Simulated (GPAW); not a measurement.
# P K ELNES/XANES of SrMn2P2 (P-3m1) from DFT

What does one-electron theory with a core hole give for the P K edge of SrMn2P2 (P-3m1)?

Program: GPAW 26.7.0. Level of theory: X-ray absorption from dipole matrix elements to empty bands, plane-wave PAW LDA. Results are calculated unless marked as measured.

Report form: the programs' logs are mostly left out.

### 1. Set-up

Symmetry: P-3m1, No. 164, trigonal system. Conventional cell: a = 3.852 Å, b = 3.852 Å, c = 7.126 Å, α = 90.00°, β = 90.00°, γ = 120.00°. Nearest to Sr lie 6 P at 3.06 Å. Nearest to Mn lie 4 P at 2.27 to 2.32 Å. Nearest to P lie 4 Mn at 2.27 to 2.32 Å and 3 Sr at 3.06 Å. Farther neighbours are not listed.

### 2. The field without a hole

The ground state comes first: it tells whether the system has a gap, which decides how the excited electron is treated.

File scf.py:

```python
import numpy as np
from ase import Atoms
from ase.parallel import parprint, paropen
from gpaw import GPAW, PW, FermiDirac, Mixer, MixerDif, setup_paths
from gpaw.test import gen
setup_paths.insert(0, '.')
gen('P', name='nch1s', xcname='LDA', corehole=(1, 0, 0), write_xml=True)
from gpaw.mpi import world
world.barrier()

atoms = Atoms('SrMn2P2',
    cell=[[3.85172638, 0, 0],
     [-1.92586319, 3.33569289, 0],
     [0, 0, 7.125747]],
    scaled_positions=[[0, 0, 0],
     [0.33333333, 0.66666667, 0.612226],
     [0.66666667, 0.33333333, 0.387774],
     [0.33333333, 0.66666667, 0.294059],
     [0.66666667, 0.33333333, 0.705941]],
    magmoms=[0.0, 4.0, 4.0, 0.0, 0.0],
    pbc=True)
atoms.calc = calc = GPAW(legacy_gpaw=True, mode=PW(430), xc='LDA', setups={3: 'nch1s'},
    kpts={'size': (7, 7, 4), 'gamma': True}, occupations=FermiDirac(0.05),
    charge=0, mixer=MixerDif(0.05, 8, 50), maxiter=150,
    convergence={'density': 0.0001}, txt='scf.txt')
energy = atoms.get_potential_energy() + calc.get_reference_energy()
ef = calc.get_fermi_level()
out = dict(energy=energy, fermi=ef, forces=atoms.get_forces().tolist(), magmoms=atoms.get_magnetic_moments().tolist())
parprint(f'all-electron energy {energy:.4f} eV, Fermi level {ef:.4f} eV')
ev = np.array([[calc.get_eigenvalues(k, s) for k in range(len(calc.get_ibz_k_points()))] for s in range(calc.get_number_of_spins())])
out['homo'], out['lumo'], out['counts'] = ev[ev < ef].max(), ev[ev > ef].min(), sorted(set((ev < ef).sum((0, 2)).tolist()))
out['filled'] = (ev[:, 0] < ef).sum(1).tolist()
import json
with paropen('out.json', 'w') as f:
    json.dump(out, f)
```

Launch:

```console
$ OMP_NUM_THREADS=1 mpirun -n 4 gpaw python scf.py
```

It took 49 s on 4 MPI ranks of Arm Neoverse V2, shared host; peak memory 0.3 GiB.

The mesh shows no gap, so the system is treated as a metal and the core electron is put at the Fermi level (neutral cell).

Site moments (μB): 0.00, 1.77, 1.77, -0.06, -0.06.

### 3. Supercell without a hole, the energy reference

The photon energy needs a difference of total energies, so the cell and mesh of the coming hole run are first run without a hole.

Edit scf.py of step 2 so:

```diff
@@ -10,15 +10,25 @@
 
-atoms = Atoms('SrMn2P2',
-    cell=[[3.85172638, 0, 0],
-     [-1.92586319, 3.33569289, 0],
-     [0, 0, 7.125747]],
+atoms = Atoms('Sr3Mn6P6',
+    cell=[[5.77758957, 3.33569289, 0],
+     [5.77758957, -3.33569289, 0],
+     [0, 0, -7.125747]],
     scaled_positions=[[0, 0, 0],
-     [0.33333333, 0.66666667, 0.612226],
-     [0.66666667, 0.33333333, 0.387774],
-     [0.33333333, 0.66666667, 0.294059],
-     [0.66666667, 0.33333333, 0.705941]],
-    magmoms=[0.0, 4.0, 4.0, 0.0, 0.0],
+     [0.33333333, 0.33333333, 0],
+     [0.66666667, 0.66666667, 0],
+     [0.33333333, 0.66666667, 0.387774],
+     [0.66666667, 0, 0.387774],
+     [0, 0.33333333, 0.387774],
+     [0.33333333, 0, 0.612226],
+     [0.66666667, 0.33333333, 0.612226],
+     [0, 0.66666667, 0.612226],
+     [0.33333333, 0.66666667, 0.705941],
+     [0.66666667, 0, 0.705941],
+     [0, 0.33333333, 0.705941],
+     [0.33333333, 0, 0.294059],
+     [0.66666667, 0.33333333, 0.294059],
+     [0, 0.66666667, 0.294059]],
+    magmoms=[0.0, 0.0, 0.0, 4.0, 4.0, 4.0, 4.0, 4.0, 4.0, 0.0, 0.0, 0.0, 0.0, 0.0, 0.0],
     pbc=True)
-atoms.calc = calc = GPAW(legacy_gpaw=True, mode=PW(430), xc='LDA', setups={3: 'nch1s'},
-    kpts={'size': (7, 7, 4), 'gamma': True}, occupations=FermiDirac(0.05),
+atoms.calc = calc = GPAW(legacy_gpaw=True, mode=PW(430), xc='LDA', setups={9: 'nch1s'},
+    kpts={'size': (3, 3, 3), 'gamma': True}, occupations=FermiDirac(0.1),
     charge=0, mixer=MixerDif(0.05, 8, 50), maxiter=150,
```

Elapsed: 1.7 min, on 4 MPI ranks; peak memory 0.38 GiB.

Reference energy: -503674.903 eV with the cores included.

### 4. Spectrum with XCH, P atom 4

The holes are 6.7 Å apart. In GPAW the data set carries the hole's charge, so charge=0 means a charged cell and charge=-1 a neutral one. The excited electron is kept in the cell, where it fills the lowest empty states and screens the hole. After the field has converged, empty bands are computed with the density fixed and the dipole matrix elements are summed.

The absorber has 1 Mn at 2.27 Å and 3 Mn at 2.32 Å (4-fold, site symmetry 3m).

File xas.py:

```python
import numpy as np
from ase import Atoms
from ase.parallel import parprint, paropen
from gpaw import GPAW, PW, FermiDirac, Mixer, MixerDif, setup_paths
from gpaw.test import gen
setup_paths.insert(0, '.')
gen('P', name='fch1s', xcname='LDA', corehole=(1, 0, 1), write_xml=True)
from gpaw.mpi import world
world.barrier()

atoms = Atoms('Sr3Mn6P6',
    cell=[[5.77758957, 3.33569289, 0],
     [5.77758957, -3.33569289, 0],
     [0, 0, -7.125747]],
    scaled_positions=[[0, 0, 0],
     [0.33333333, 0.33333333, 0],
     [0.66666667, 0.66666667, 0],
     [0.33333333, 0.66666667, 0.387774],
     [0.66666667, 0, 0.387774],
     [0, 0.33333333, 0.387774],
     [0.33333333, 0, 0.612226],
     [0.66666667, 0.33333333, 0.612226],
     [0, 0.66666667, 0.612226],
     [0.33333333, 0.66666667, 0.705941],
     [0.66666667, 0, 0.705941],
     [0, 0.33333333, 0.705941],
     [0.33333333, 0, 0.294059],
     [0.66666667, 0.33333333, 0.294059],
     [0, 0.66666667, 0.294059]],
    magmoms=[0.0, 0.0, 0.0, 4.0, 4.0, 4.0, 4.0, 4.0, 4.0, 0.0, 0.0, 0.0, 0.0, 0.0, 0.0],
    pbc=True)
atoms.calc = calc = GPAW(legacy_gpaw=True, mode=PW(430), xc='LDA', setups={9: 'fch1s'},
    kpts={'size': (3, 3, 3), 'gamma': True}, occupations=FermiDirac(0.1),
    charge=-1, mixer=MixerDif(0.05, 8, 50), maxiter=150,
    convergence={'density': 0.0001}, txt='scf.txt')
energy = atoms.get_potential_energy() + calc.get_reference_energy()
ef = calc.get_fermi_level()
out = dict(energy=energy, fermi=ef, forces=atoms.get_forces().tolist(), magmoms=atoms.get_magnetic_moments().tolist())
parprint(f'all-electron energy {energy:.4f} eV, Fermi level {ef:.4f} eV')
ev = np.array([[calc.get_eigenvalues(k, s) for k in range(len(calc.get_ibz_k_points()))] for s in range(calc.get_number_of_spins())])
out['homo'], out['lumo'], out['counts'] = ev[ev < ef].max(), ev[ev > ef].min(), sorted(set((ev < ef).sum((0, 2)).tolist()))
out['filled'] = (ev[:, 0] < ef).sum(1).tolist()

from ase.units import Ha
from gpaw.xas import dipole_matrix_elements
nb = int(calc.get_number_of_electrons() / 2) + 196
top, nb = nb, nb + 8 + nb // 12
nscf = calc.fixed_density(kpts={'size': (4, 4, 3), 'gamma': True}, nbands=nb,
    convergence={'bands': top, 'eigenstates': 1e-5}, maxiter=60, txt='nscf.txt')
cell = atoms.cell.array
ops = [cell.T @ U.T @ np.linalg.inv(cell.T) for U in nscf.wfs.kd.symmetry.op_scc]
E = np.arange(-6, 34, 0.1)
fwhm = np.interp(E, [4, 25], [0.9, 3.5])
Y, X, zero, highest = 0, 0, 1e9, 1e9
for spin in range(nscf.get_number_of_spins()):
    wfs = nscf.wfs
    A = dipole_matrix_elements(wfs.setups[9])
    eps = np.zeros((wfs.kd.nibzkpts, nb))
    d = np.zeros((3, A.shape[1], wfs.kd.nibzkpts, nb), complex)
    for kpt in wfs.kpt_u:
        if kpt.s == spin and 9 in kpt.P_ani:
            eps[kpt.k] = kpt.eps_n * Ha
            d[:, :, kpt.k] = (kpt.weight * wfs.nspins / 2) ** 0.5 * np.inner(A, kpt.P_ani[9])
    world.sum(eps)
    world.sum(d)
    T = np.einsum('amkn,bmkn->abkn', d, d.conj()).real
    T = sum(np.einsum('ai,ijkn,bj->abkn', R, T, R) for R in ops) / len(ops)
    empty = eps > ef
    zero, highest = min(zero, eps[empty].min()), min(highest, eps[:, top - 1].min())
    lines = [(eps, T, empty)] if spin == 0 else lines + [(eps, T, empty)]
for eps, T, empty in lines:
    f = np.einsum('aakn->akn', T).reshape(3, -1)
    x = eps.ravel() - zero
    w = np.interp(x, E, fwhm) / 2.35482
    g = np.exp(-0.5 * ((E[:, None] - x) / w) ** 2) / (w * (2 * np.pi) ** 0.5)
    Y = Y + (f * empty.ravel()) @ g.T
    X = X + (f * ~empty.ravel()) @ g.T
out.update(E=E.round(2).tolist(), xas=Y.tolist(), xes=X.tolist(), zero=zero, valid=highest - zero, nk=len(eps), nb=nb)
for i in range(0, len(E), 10):
    parprint(f'{E[i]:7.2f}', *(f'{v:10.3e}' for v in Y[:, i]))
import json
with paropen('out.json', 'w') as f:
    json.dump(out, f)
```

Launch:

```console
$ OMP_NUM_THREADS=1 mpirun -n 4 gpaw python xas.py
```

It took 9.2 min on 4 MPI ranks; peak memory 0.9 GiB; 37 min of CPU time.

The P K spectrum, P atom 4, excited-electron core hole (neutral cell) (energy from the lowest empty level; intensity scaled to a mean of 1 over the first 20 eV; polarised curves are means over the symmetry-equivalent atoms):

```
E (eV)  isotropic  ε ⊥ c  ε ∥ c
  -2.0       0.00   0.00   0.00
  -1.4       0.00   0.00   0.00
  -0.8       0.01   0.01   0.01
  -0.2       0.21   0.19   0.26
   0.4       0.74   0.69   0.86
   1.0       1.09   1.20   0.88
   1.6       1.07   1.24   0.73
   2.2       0.98   1.12   0.70
   2.8       1.04   0.90   1.30
   3.4       0.96   0.70   1.46
   4.0       0.87   0.81   0.99
   4.6       0.86   0.93   0.73
   5.2       1.24   1.39   0.95
   5.8       1.41   1.54   1.15
   6.4       1.29   1.36   1.15
   7.0       1.32   1.34   1.29
   7.6       1.44   1.37   1.60
   8.2       1.39   1.21   1.75
   8.8       1.26   1.11   1.56
   9.4       1.17   1.15   1.21
  10.0       1.15   1.22   1.00
  10.6       1.09   1.17   0.94
  11.2       0.99   1.02   0.93
  11.8       0.89   0.88   0.91
  12.4       0.78   0.76   0.82
  13.0       0.70   0.69   0.73
  13.6       0.70   0.70   0.69
  14.2       0.73   0.76   0.68
  14.8       0.77   0.82   0.67
  15.4       0.81   0.88   0.67
  16.0       0.85   0.92   0.71
  16.6       0.89   0.94   0.78
  17.2       0.92   0.94   0.88
  17.8       0.94   0.93   0.97
  18.4       0.94   0.89   1.04
  19.0       0.91   0.84   1.05
  19.6       0.87   0.79   1.03
  20.2       0.83   0.76   0.98
  20.8       0.80   0.74   0.93
  21.4       0.78   0.73   0.87
  22.0       0.75   0.72   0.81
  22.6       0.72   0.71   0.76
  23.2       0.70   0.69   0.72
  23.8       0.68   0.67   0.69
  24.4       0.66   0.65   0.67
  25.0       0.65   0.64   0.66
  25.6       0.65   0.64   0.66
  26.2       0.66   0.66   0.66
  26.8       0.68   0.70   0.66
  27.4       0.71   0.75   0.64
  28.0       0.75   0.80   0.63
  28.6       0.79   0.87   0.63
  29.2       0.83   0.93   0.65
  29.8       0.88   0.98   0.68
  30.4       0.93   1.03   0.73
  31.0       0.97   1.06   0.79
  31.6       0.99   1.06   0.85
```

Main maxima below 24 eV (height): 1.3 eV (1.16), 2.6 eV (1.06), 5.8 eV (1.41), 7.7 eV (1.45) and 18.0 eV (0.94). A K edge sees empty p states on the absorber.

The total-energy difference is 2130.50 eV. The functional leaves an error in such absolute values: in the free atom LDA prices this hole 8.5 eV below PBE (computed apart), and PBE is itself good to a few eV.

### 5. Spectrum with FCH, P atom 4

The holes are 6.7 Å apart. In GPAW the data set carries the hole's charge, so charge=0 means a charged cell and charge=-1 a neutral one. The excited electron is left out and a uniform background balances the charge. After the field has converged, empty bands are computed with the density fixed and the dipole matrix elements are summed.

Changed against the first core-hole run: core hole to FCH.

Edit xas.py of step 4 so:

```diff
@@ -33,3 +33,3 @@
     kpts={'size': (3, 3, 3), 'gamma': True}, occupations=FermiDirac(0.1),
-    charge=-1, mixer=MixerDif(0.05, 8, 50), maxiter=150,
+    charge=0, mixer=MixerDif(0.05, 8, 50), maxiter=150,
     convergence={'density': 0.0001}, txt='scf.txt')
```

Elapsed: 9.3 min, on 4 MPI ranks; peak memory 0.9 GiB.

```
E (eV)  first run  this run
  -2.0       0.00      0.00
  -1.0       0.00      0.00
   0.0       0.38      0.34
   1.0       1.09      1.10
   2.0       0.95      0.97
   3.0       0.99      0.96
   4.0       0.87      0.90
   5.0       1.12      0.99
   6.0       1.38      1.41
   7.0       1.32      1.30
   8.0       1.43      1.44
   9.0       1.22      1.26
  10.0       1.15      1.15
  11.0       1.02      1.05
  12.0       0.86      0.89
  13.0       0.70      0.73
  14.0       0.72      0.71
  15.0       0.78      0.77
  16.0       0.85      0.84
  17.0       0.91      0.90
  18.0       0.94      0.94
  19.0       0.91      0.92
  20.0       0.85      0.86
  21.0       0.80      0.80
  22.0       0.75      0.76
  23.0       0.71      0.71
  24.0       0.67      0.67
  25.0       0.65      0.65
  26.0       0.66      0.65
  27.0       0.69      0.69
  28.0       0.75      0.74
  29.0       0.82      0.81
  30.0       0.90      0.89
  31.0       0.97      0.96
  32.0       1.00      1.00
```

The scaled spectrum changes by 3 % r.m.s. The highest intensity below 16 eV goes from 7.7 eV (1.45) to 7.9 eV (1.45).

The photon energy of the zero moves by -0.06 eV.

### 6. Spectrum with HCH, P atom 4

The holes are 6.7 Å apart. The data set carries half a charge, which charge=0 leaves uncompensated but for the background. Half a hole is Slater's transition state, a compromise that weakens the attraction. After the field has converged, empty bands are computed with the density fixed and the dipole matrix elements are summed.

Changed against the first core-hole run: core hole from full to half.

Edit xas.py of step 5 so:

```diff
@@ -6,3 +6,3 @@
 setup_paths.insert(0, '.')
-gen('P', name='fch1s', xcname='LDA', corehole=(1, 0, 1), write_xml=True)
+gen('P', name='hch1s', xcname='LDA', corehole=(1, 0, 0.5), write_xml=True)
 from gpaw.mpi import world
@@ -31,3 +31,3 @@
     pbc=True)
-atoms.calc = calc = GPAW(legacy_gpaw=True, mode=PW(430), xc='LDA', setups={9: 'fch1s'},
+atoms.calc = calc = GPAW(legacy_gpaw=True, mode=PW(430), xc='LDA', setups={9: 'hch1s'},
     kpts={'size': (3, 3, 3), 'gamma': True}, occupations=FermiDirac(0.1),
```

It took 9.2 min on 4 MPI ranks; peak memory 0.9 GiB.

```
E (eV)  first run  this run
  -2.0       0.00      0.00
  -1.0       0.00      0.00
   0.0       0.38      0.32
   1.0       1.09      0.99
   2.0       0.95      0.98
   3.0       0.99      0.94
   4.0       0.87      0.87
   5.0       1.12      0.85
   6.0       1.38      1.27
   7.0       1.32      1.27
   8.0       1.43      1.38
   9.0       1.22      1.30
  10.0       1.15      1.26
  11.0       1.02      1.18
  12.0       0.86      0.98
  13.0       0.70      0.79
  14.0       0.72      0.73
  15.0       0.78      0.78
  16.0       0.85      0.84
  17.0       0.91      0.91
  18.0       0.94      0.95
  19.0       0.91      0.94
  20.0       0.85      0.89
  21.0       0.80      0.84
  22.0       0.75      0.80
  23.0       0.71      0.74
  24.0       0.67      0.69
  25.0       0.65      0.65
  26.0       0.66      0.65
  27.0       0.69      0.67
  28.0       0.75      0.71
  29.0       0.82      0.76
  30.0       0.90      0.84
  31.0       0.97      0.92
  32.0       1.00      0.96
```

Against the first run the r.m.s. difference is 9 %. The highest intensity below 16 eV goes from 7.7 eV (1.45) to 8.0 eV (1.38).

### 7. Summary of results

| Item | Value |
| --- | --- |
| absorber and edge | P K, atom 4 of the ground-state input (counted from 1) |
| surroundings | 1 Mn at 2.27 Å and 3 Mn at 2.32 Å (4-fold, site symmetry 3m) |
| highest intensity below 16 eV | 7.7 eV above the zero, height 1.45 |
| photon energy of the zero (spin-polarised hole, raw) | 2130.5 eV (LDA puts this hole about 8 eV below PBE, itself good to a few eV) |

**Reading.** The P K edge of atom 4, with 1 Mn at 2.27 Å and 3 Mn at 2.32 Å (4-fold, site symmetry 3m), has its highest intensity of the first 16 eV at 7.7 eV above the zero, near 2138 eV in photon energy (LDA puts this hole about 8 eV below PBE, itself good to a few eV), 1.4 times the mean level of the first 20 eV (Gaussian full width 0.9 eV up to 4 eV, rising linearly to 3.5 eV at 25 eV). Changing the core hole to FCH alters the shape by 3 % r.m.s., so the result is insensitive to this choice. Changing the core hole from full to half alters the shape by 9 % r.m.s., a modest effect on the whole. At the P K edge of atom 4 polarisation matters most near 3.2 eV, where the curves differ by 0.8 on this scale. The hole lies in one spin channel, while the script sums the empty states of both and takes the lower zero; where the two channels are split, this blurs and shifts the curve. The spins start ferromagnetically in a simple order, which needn't be the measured one; gap and edge can depend on it. The mesh is coarse (0.29 Å⁻¹ between points), so small maxima may be mesh ripples. The structure is a computed Materials Project entry and may be a hypothetical form.

[Logs are printed without paths, hosts, clocks, repeated set-up lines and the standing remarks that a program may print on its own settings, such as how far it seeks lower states.]

[Hosts, paths, dates, database ids (printed as entryN), source tags and the programs' standing remarks are cut or masked in the printed files.]

[Lists of maxima count a maximum above −3 eV only where it reaches 4 % of the highest in the window and stands out from its surroundings by 2 % of it (1.5 % where it reaches 55 %); shoulders and weaker maxima are passed over, and of the rest the first, up to two pre-edge ones and the few strongest are named.]
